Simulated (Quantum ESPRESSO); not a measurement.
# C (Diamond): phonons by level of theory, part 2 of 4

Wanted: the same phonon run on C (Diamond) at several levels.

Quantum ESPRESSO 7.5; DFT LDA, scalar-relativistic, plane waves, PseudoDojo norm-conserving pseudopotentials.

So far. Step 2 (A probe with smearing): A gap of 4.1 eV opens on this mesh, so the crystal is taken as an insulator; the start stands at -11 GPa. Step 4 (Ground state): The cell stands at -0.24 GPa, close enough for stiff modes, while soft ones can move.

**5. Linear response at Γ**

At q = 0 one unit cell holds all displacements; symmetry groups them into irreducible representations that are solved one by one. The response to a field gives ε∞ and the Born charges, which polar modes need.

ph.in

```
phonons
&inputph
   prefix = 'x'
   outdir = './tmp'
   fildyn = 'g.dyn'
   tr2_ph = 1.0d-18
   epsil = .true.
/
0.000000000000 0.000000000000 0.000000000000
```

On the command line:

```
$ OMP_NUM_THREADS=1 mpirun -n 4 ph.x -nk 4 -in ph.in > ph.out
```

Log:

```text
[banners, grids, parts of the stress and lines that vanish by symmetry left out]
[banner, memory and clock lines left out]
Program PHONON v.7.5

     ./tmp/x.save/

     IMPORTANT: XC functional enforced from input :
     Exchange-correlation= PW
                           (   1   4   0   0   0   0   0)
     Any further DFT definition will be discarded
     Please, verify this is what you really want

     G-vector sticks info

     Reading collected, re-writing distributed wavefunctions in ./tmp/

     Number and degeneracy of irreps per q-point
       N         xq(1)         xq(2)         xq(3)   N irreps
       1   0.000000000   0.000000000   0.000000000       2
        3   3

     Calculation of q =    0.0000000   0.0000000   0.0000000

     phonons

     bravais-lattice index     =            0
     lattice parameter (alat)  =       4.7270  a.u.
     unit-cell volume          =      74.6844 (a.u.)^3
     number of atoms/cell      =            2
     number of atomic types    =            1
     kinetic-energy cut-off    =      82.0000  Ry
     charge density cut-off    =     328.0000  Ry
     convergence threshold     =      1.0E-18
     beta                      =       0.7000
     number of iterations used =            4
     Exchange-correlation= PW
                           (   1   4   0   0   0   0   0)

     celldm(1)=    4.72696  celldm(2)=    0.00000  celldm(3)=    0.00000
     celldm(4)=    0.00000  celldm(5)=    0.00000  celldm(6)=    0.00000

     crystal axes: (cart. coord. in units of alat)
               a(1) = (  0.0000  0.7071  0.7071 )
               a(2) = (  0.7071  0.0000  0.7071 )
               a(3) = (  0.7071  0.7071  0.0000 )

     reciprocal axes: (cart. coord. in units 2 pi/alat)
               b(1) = ( -0.7071  0.7071  0.7071 )
               b(2) = (  0.7071 -0.7071  0.7071 )
               b(3) = (  0.7071  0.7071 -0.7071 )

     Atoms inside the unit cell:

     Cartesian axes

     site n.  atom      mass           positions (alat units)
        1  C      12.0110   tau(    1) = (    0.00000    0.00000    0.00000  )
        2  C      12.0110   tau(    2) = (    0.35355    0.35355    0.35355  )

     Computing dynamical matrix for
                    q = (   0.0000000   0.0000000   0.0000000 )

     49 Sym.Ops. (with q -> -q+G )

     G cutoff =  185.6425  (   7583 G-vectors)     FFT grid: ( 32, 32, 32)
     number of k points=    47
                       cart. coord. in units 2pi/alat
        k(    1) = (   0.0000000   0.0000000   0.0000000), wk =   0.0020000
        k(    2) = (   0.0707107   0.0707107  -0.0707107), wk =   0.0160000
        k(    3) = (   0.1414214   0.1414214  -0.1414214), wk =   0.0160000
        [... further k-points left out ...]

     PseudoPot. # 1 for C  read from file:
     ./pseudo/C.upf
     Pseudo is Norm-conserving + core correction, Zval =  4.0
     Using radial grid of 1234 points,  4 beta functions with:
                l(1) =   0
                l(2) =   0
                l(3) =   1
                l(4) =   1

     Mode symmetry, O_h (m-3m)  point group:

     Electric field:
     Dielectric constant
     Born effective charges as d Force / d E

     Atomic displacements:
     There are    2 irreducible representations

     Representation     1      3 modes -  To be done

     Representation     2      3 modes -  To be done

     Alpha used in Ewald sum =   2.8000

     Electric Fields Calculation

      iter #   1   av.it.:   6.3
      thresh= 1.000E-02 alpha_mix =  0.700 |ddv_scf|^2 =  2.586E-08

      iter #   2   av.it.:  10.4
      thresh= 1.608E-05 alpha_mix =  0.700 |ddv_scf|^2 =  3.387E-10

      iter #   3   av.it.:  10.7
      thresh= 1.840E-06 alpha_mix =  0.700 |ddv_scf|^2 =  1.221E-11

      iter #   4   av.it.:  10.9
      thresh= 3.495E-07 alpha_mix =  0.700 |ddv_scf|^2 =  2.644E-14

      iter #   5   av.it.:  10.0
      thresh= 1.626E-08 alpha_mix =  0.700 |ddv_scf|^2 =  1.738E-18

      iter #   6   av.it.:  10.1
      thresh= 1.318E-10 alpha_mix =  0.700 |ddv_scf|^2 =  5.180E-20

     End of electric fields calculation

          Dielectric constant in cartesian axis

          (       5.714611898       0.000000000       0.000000000 )
          (       0.000000000       5.714611898       0.000000000 )
          (       0.000000000       0.000000000       5.714611898 )

          Effective charges (d Force / dE) in cartesian axis without acoustic sum rule applied (asr)

           atom    1  C     Mean Z*:       -0.00121
      Ex  (       -0.00121        0.00000        0.00000 )
      Ey  (        0.00000       -0.00121        0.00000 )
      Ez  (        0.00000       -0.00000       -0.00121 )
           atom    2  C     Mean Z*:       -0.00121
      Ex  (       -0.00121        0.00000        0.00000 )
      Ey  (        0.00000       -0.00121        0.00000 )
      Ez  (       -0.00000        0.00000       -0.00121 )

          Effective charges Sum: Mean:       -0.00242
             -0.00242        0.00000        0.00000
              0.00000       -0.00242        0.00000
              0.00000        0.00000       -0.00242

          Effective charges (d Force / dE) in cartesian axis with asr applied:
           atom    1  C     Mean Z*:        0.00000
      E*x (       -0.00000        0.00000        0.00000 )
      E*y (        0.00000        0.00000       -0.00000 )
      E*z (        0.00000       -0.00000        0.00000 )
           atom    2  C     Mean Z*:        0.00000
      E*x (        0.00000       -0.00000       -0.00000 )
      E*y (       -0.00000       -0.00000        0.00000 )
      E*z (       -0.00000        0.00000       -0.00000 )

     Representation #   1 modes #   1   2   3

     Self-consistent Calculation

      iter #   1   av.it.:   6.8
      thresh= 1.000E-02 alpha_mix =  0.700 |ddv_scf|^2 =  1.978E-07

      iter #   2   av.it.:  10.6
      thresh= 4.448E-05 alpha_mix =  0.700 |ddv_scf|^2 =  1.525E-09

      iter #   3   av.it.:  10.3
      thresh= 3.905E-06 alpha_mix =  0.700 |ddv_scf|^2 =  5.231E-11

      iter #   4   av.it.:  10.9
      thresh= 7.232E-07 alpha_mix =  0.700 |ddv_scf|^2 =  1.056E-13

      iter #   5   av.it.:  10.7
      thresh= 3.250E-08 alpha_mix =  0.700 |ddv_scf|^2 =  1.172E-16

      iter #   6   av.it.:  10.5
      thresh= 1.082E-09 alpha_mix =  0.700 |ddv_scf|^2 =  4.462E-18

      iter #   7   av.it.:  10.6
      thresh= 2.112E-10 alpha_mix =  0.700 |ddv_scf|^2 =  6.957E-21

     End of self-consistent calculation

     Convergence has been achieved

     Representation #   2 modes #   4   5   6

     Self-consistent Calculation

      iter #   1   av.it.:   7.1
      thresh= 1.000E-02 alpha_mix =  0.700 |ddv_scf|^2 =  1.276E-07

      iter #   2   av.it.:  11.0
      thresh= 3.571E-05 alpha_mix =  0.700 |ddv_scf|^2 =  1.115E-09

      iter #   3   av.it.:  11.1
      thresh= 3.339E-06 alpha_mix =  0.700 |ddv_scf|^2 =  6.014E-11

      iter #   4   av.it.:  11.3
      thresh= 7.755E-07 alpha_mix =  0.700 |ddv_scf|^2 =  1.249E-13

      iter #   5   av.it.:  11.1
      thresh= 3.534E-08 alpha_mix =  0.700 |ddv_scf|^2 =  2.804E-17

      iter #   6   av.it.:  10.2
      thresh= 5.295E-10 alpha_mix =  0.700 |ddv_scf|^2 =  1.998E-18

      iter #   7   av.it.:  10.9
      thresh= 1.413E-10 alpha_mix =  0.700 |ddv_scf|^2 =  2.521E-22

     End of self-consistent calculation

     Convergence has been achieved

     Number of q in the star =    1
     List of q in the star:
          1   0.000000000   0.000000000   0.000000000

          Dielectric constant in cartesian axis

          (       5.714611898       0.000000000       0.000000000 )
          (       0.000000000       5.714611898       0.000000000 )
          (       0.000000000       0.000000000       5.714611898 )

          Effective charges (d Force / dE) in cartesian axis without acoustic sum rule applied (asr)

           atom    1  C     Mean Z*:       -0.00121
      Ex  (       -0.00121        0.00000        0.00000 )
      Ey  (        0.00000       -0.00121        0.00000 )
      Ez  (        0.00000       -0.00000       -0.00121 )
           atom    2  C     Mean Z*:       -0.00121
      Ex  (       -0.00121        0.00000        0.00000 )
      Ey  (        0.00000       -0.00121        0.00000 )
      Ez  (       -0.00000        0.00000       -0.00121 )

          Effective charges Sum: Mean:       -0.00242
             -0.00242        0.00000        0.00000
              0.00000       -0.00242        0.00000
              0.00000        0.00000       -0.00242

          Effective charges (d Force / dE) in cartesian axis with asr applied:
           atom    1  C     Mean Z*:        0.00000
      E*x (       -0.00000        0.00000        0.00000 )
      E*y (        0.00000        0.00000       -0.00000 )
      E*z (        0.00000       -0.00000        0.00000 )
           atom    2  C     Mean Z*:        0.00000
      E*x (        0.00000       -0.00000       -0.00000 )
      E*y (       -0.00000       -0.00000        0.00000 )
      E*z (       -0.00000        0.00000       -0.00000 )

     Diagonalizing the dynamical matrix

     q = (    0.000000000   0.000000000   0.000000000 )

 **************************************************************************
     freq (    1) =      -0.031610 [THz] =      -1.054392 [cm-1]
     freq (    2) =      -0.031610 [THz] =      -1.054392 [cm-1]
     freq (    3) =      -0.031610 [THz] =      -1.054392 [cm-1]
     freq (    4) =      39.632174 [THz] =    1321.987042 [cm-1]
     freq (    5) =      39.632174 [THz] =    1321.987042 [cm-1]
     freq (    6) =      39.632174 [THz] =    1321.987042 [cm-1]
 **************************************************************************

     Mode symmetry, O_h (m-3m)  point group:

     freq (   1-   3) =         -1.1  [cm-1]   --> T_1u G_15  G_4- I
     freq (   4-   6) =       1322.0  [cm-1]   --> T_2g G_25' G_5+ R
```

Run time: 18 s. Hardware: 4 MPI ranks of Intel Xeon at 2.70GHz, shared host.

This step gave:

```yaml
miss_of_the_charge_sum_rule: 0.00242 e
largest_acoustic_frequency_at_the_zone_centre_before_the_sum_rule: -1.05 cm⁻¹
highest_optical_zone_centre_mode_no_lo_to_term: 1322 cm⁻¹
lowest_optical_zone_centre_mode: 1322 cm⁻¹
mean_high_frequency_dielectric_constant: 5.715
```

Born charge (rows field, columns displacement), before the sum rule (e), principal values of the symmetric part by kind of site:

```
atom  atoms with these values      low   middle     high     mean
  C1                        2  -0.0012  -0.0012  -0.0012  -0.0012
```

In full for C1:

```
-0.0012  0.0000  0.0000
 0.0000 -0.0012  0.0000
 0.0000  0.0000 -0.0012
```

High-frequency dielectric tensor:

```
5.71 0.00 0.00
0.00 5.71 0.00
0.00 0.00 5.71
```

The acoustic modes at Γ come out as far as 1.1 cm⁻¹ from zero, where they should vanish, a small numerical error; the Born charges miss their sum rule by 0.0024 e, which is good.

**6. Modes with the sum rule**

A rigid shift of the crystal must cost nothing, but grids and finite bases break this; the acoustic sum rule is imposed before the matrix is diagonalised again.

dynmat.in

```
&input
   fildyn = 'g.dyn'
   asr = 'simple'
   fileig = 'dynmat.eig'
   lperm = .true.
/
```

On the command line:

```
$ dynmat.x -in dynmat.in > dynmat.out
```

Log:

```text
[banner, memory and clock lines left out]
Program DYNMAT v.7.5

     Reading Dynamical Matrix from file g.dyn
     ...Force constants read
     ...epsilon and Z* read
     A direction for q was not specified:TO-LO splitting will be absent

     Polarizability (A^3 units)
     multiply by 0.388872 for Clausius-Mossotti correction
         4.152117    0.000000    0.000000
         0.000000    4.152117    0.000000
         0.000000    0.000000    4.152117

     IR activities are in (D/A)^2/amu units

# mode   [cm-1]    [THz]      IR
    1      0.00    0.0000    0.0000
    2      0.00    0.0000    0.0000
    3      0.00    0.0000    0.0000
    4   1321.99   39.6322    0.0000
    5   1321.99   39.6322    0.0000
    6   1321.99   39.6322    0.0000

Electronic dielectric permittivity tensor (relative, adimensional)
         5.714612    0.000000    0.000000
         0.000000    5.714612    0.000000
         0.000000    0.000000    5.714612

 ... with zone-center polar mode contributions
         5.714612    0.000000    0.000000
         0.000000    5.714612    0.000000
         0.000000    0.000000    5.714612
```

The job ended after 0.7 s (1 thread).

Unit eigenvectors of the mass-weighted matrix after the sum rule; no LO-TO term. Modes at Γ:

```
mode  frequency (cm⁻¹)  symmetry
   1               0.0  acoustic
   2               0.0  acoustic
   3               0.0  acoustic
   4            1322.0       T2g
   5            1322.0       T2g
   6            1322.0       T2g
```

Displacements in mode 4 (1322.0 cm⁻¹), the largest set to 1:
```
C1   0.00  1.00  0.00
C2   0.00 -1.00  0.00
```

The rule moves no optical mode by more than 0.1 cm⁻¹.

**7. Relaxation, PBE, PseudoDojo NC**

Each level has its own equilibrium cell, and frequencies belong to that cell.

The potential files change with the level, under the same file names as before.

This step: DFT PBE, scalar-relativistic, plane waves, PseudoDojo norm-conserving pseudopotentials (Quantum ESPRESSO 7.5).

relax.in

```
&control
   calculation = 'vc-relax'
   prefix = 'x'
   outdir = './tmp'
   pseudo_dir = './pseudo'
   tprnfor = .true.
   tstress = .true.
   forc_conv_thr = 2.0d-05
   etot_conv_thr = 1.0d-07
   nstep = 40
/
&system
   ibrav = 0
   nat = 2
   ntyp = 1
   ecutwfc = 98
   occupations = 'fixed'
   nbnd = 6
/
&electrons
   conv_thr = 1.0d-11
   mixing_beta = 0.7
   electron_maxstep = 100
/
&ions
/
&cell
   press_conv_thr = 0.2
/
ATOMIC_SPECIES
 C      12.0110  C.upf
CELL_PARAMETERS angstrom
     0.000000000    1.768755643    1.768755643
     1.768755643    0.000000000    1.768755643
     1.768755643    1.768755643    0.000000000
ATOMIC_POSITIONS crystal
 C      0.000000000   0.000000000   0.000000000
 C      0.250000000   0.250000000   0.250000000
K_POINTS automatic
 10 10 10 0 0 0
```

On the command line:

```
$ OMP_NUM_THREADS=1 mpirun -n 4 pw.x -nk 4 -in relax.in > relax.out
```

Log:

```text
[banners, grids, parts of the stress and lines that vanish by symmetry left out]
[banner, memory and clock lines left out]
Program PWSCF v.7.5

[...]
kinetic-energy cutoff     =      98.0000  Ry
     charge density cutoff     =     392.0000  Ry
     scf convergence threshold =      1.0E-11
[...]
energy convergence thresh.=      1.0E-07
     force convergence thresh. =      2.0E-05
     press convergence thresh. =      2.0E-01
     Exchange-correlation= PBE
                           (   1   4   3   4   0   0   0)
[...]
48 Sym. Ops., with inversion, found (24 have fractional translation)
[...]
number of k points=    47
[...]
End of self-consistent calculation
[...]
highest occupied, lowest unoccupied level (ev):    13.8097   18.0940
!    total energy              =     -24.07484290 Ry
[...]
convergence has been achieved in   8 iterations
[...]
(   1   4   3   4   0   0   0)
[...]
48 Sym. Ops., with inversion, found (24 have fractional translation)
[...]
number of k points=    47
[...]
c_bands:  1 eigenvalues not converged
     c_bands:  1 eigenvalues not converged
     c_bands:  1 eigenvalues not converged
     c_bands:  2 eigenvalues not converged
     c_bands:  1 eigenvalues not converged
     c_bands:  2 eigenvalues not converged
[...]
End of self-consistent calculation
[...]
highest occupied, lowest unoccupied level (ev):    13.2741   17.4918
!    total energy              =     -24.07583730 Ry
[...]
convergence has been achieved in   9 iterations
[...]
atom    1 type  1   force =    -0.00000000    0.00000000    0.00000000
     atom    2 type  1   force =     0.00000000   -0.00000000   -0.00000000
     Total force =     0.000000     Total SCF correction =     0.000000
[...]
total   stress  (Ry/bohr**3)                   (kbar)     P=        0.12
[...]
XML data file, charge density, pseudopotentials, collected wavefunctions
```

It took 8.8 s on 4 MPI ranks; 33 s of CPU time.

Relaxation path:

```
step  energy less that of the first step (eV)  largest force (eV/Å)  pressure (GPa)  volume (Å³)
   1                                   0.0000                0.0000           13.43        11.07
   2                                   0.0085                0.0000          -15.42        11.84
   3                                  -0.0135                0.0000           -0.27        11.40
   4                                  -0.0135                0.0000           -0.01        11.40
   5                                  -0.0135                0.0000            0.01        11.40
   6                                  -0.0135                0.0000            0.01        11.40
```

```
conventional cell, symmetrised  before  after  change
                         a (Å)   3.538  3.572  +1.0 %
                         b (Å)   3.538  3.572  +1.0 %
                         c (Å)   3.538  3.572  +1.0 %
              volume (Å³/atom)    5.53   5.70  +3.0 %
```

Final coordinates:

```xyz
2
Lattice="0.0000 1.7862 1.7862 1.7862 0.0000 1.7862 1.7862 1.7862 0.0000" Properties=species:S:1:pos:R:3 pbc="T T T"
C     0.0000    0.0000    0.0000
C     0.8931    0.8931    0.8931
```

Numbers from this step:

* volume per atom: 5.699 Å³
* pressure: 0.01200 GPa
* gap on the k-mesh: 4.218 eV

The volume changes by +3.0 % from the cell with which this run began.

**8. Self-consistent run for the response, PBE, PseudoDojo NC**

scf.in

```
&control
   calculation = 'scf'
   prefix = 'x'
   outdir = './tmp'
   pseudo_dir = './pseudo'
   tprnfor = .true.
   tstress = .true.
/
&system
   ibrav = 0
   nat = 2
   ntyp = 1
   ecutwfc = 82.0
   occupations = 'fixed'
   nbnd = 6
/
&electrons
   conv_thr = 1.0d-12
   mixing_beta = 0.7
   electron_maxstep = 100
/
ATOMIC_SPECIES
 C      12.0110  C.upf
CELL_PARAMETERS angstrom
     0.000000000    1.786162925    1.786162925
     1.786162925    0.000000000    1.786162925
     1.786162925    1.786162925    0.000000000
ATOMIC_POSITIONS crystal
 C      0.000000000   0.000000000   0.000000000
 C      0.250000000   0.250000000   0.250000000
K_POINTS automatic
 10 10 10 0 0 0
```

On the command line:

```
$ OMP_NUM_THREADS=1 mpirun -n 4 pw.x -nk 4 -in scf.in > scf.out
```

Log:

```text
[banners, grids, parts of the stress and lines that vanish by symmetry left out]
[banner, memory and clock lines left out]
Program PWSCF v.7.5

[...]
kinetic-energy cutoff     =      82.0000  Ry
     charge density cutoff     =     328.0000  Ry
     scf convergence threshold =      1.0E-12
[...]
Exchange-correlation= PBE
                           (   1   4   3   4   0   0   0)
[...]
48 Sym. Ops., with inversion, found (24 have fractional translation)
[...]
number of k points=    47
[...]
End of self-consistent calculation
[...]
highest occupied, lowest unoccupied level (ev):    13.2741   17.4918
!    total energy              =     -24.07576819 Ry
[...]
convergence has been achieved in   9 iterations
[...]
atom    1 type  1   force =     0.00000000    0.00000000   -0.00000000
     atom    2 type  1   force =    -0.00000000    0.00000000    0.00000000
     Total force =     0.000000     Total SCF correction =     0.000000
[...]
total   stress  (Ry/bohr**3)                   (kbar)     P=       -2.00
[...]
XML data file, charge density, pseudopotentials, collected wavefunctions
```

Wall time 3.3 s (4 MPI ranks).

This step gave:

```yaml
pressure: -0.2000 GPa
```

(Part 2 of 4 ends here.)

[Host names and launcher messages were left out of these logs when they were recorded.]

[Logs are printed without paths, hosts, clocks, repeated set-up lines and the standing remarks that a program may print on its own settings, such as how far it seeks lower states.]

[Hosts, paths, dates, database ids (printed as entryN), source tags and the programs' standing remarks are cut or masked in the printed files.]
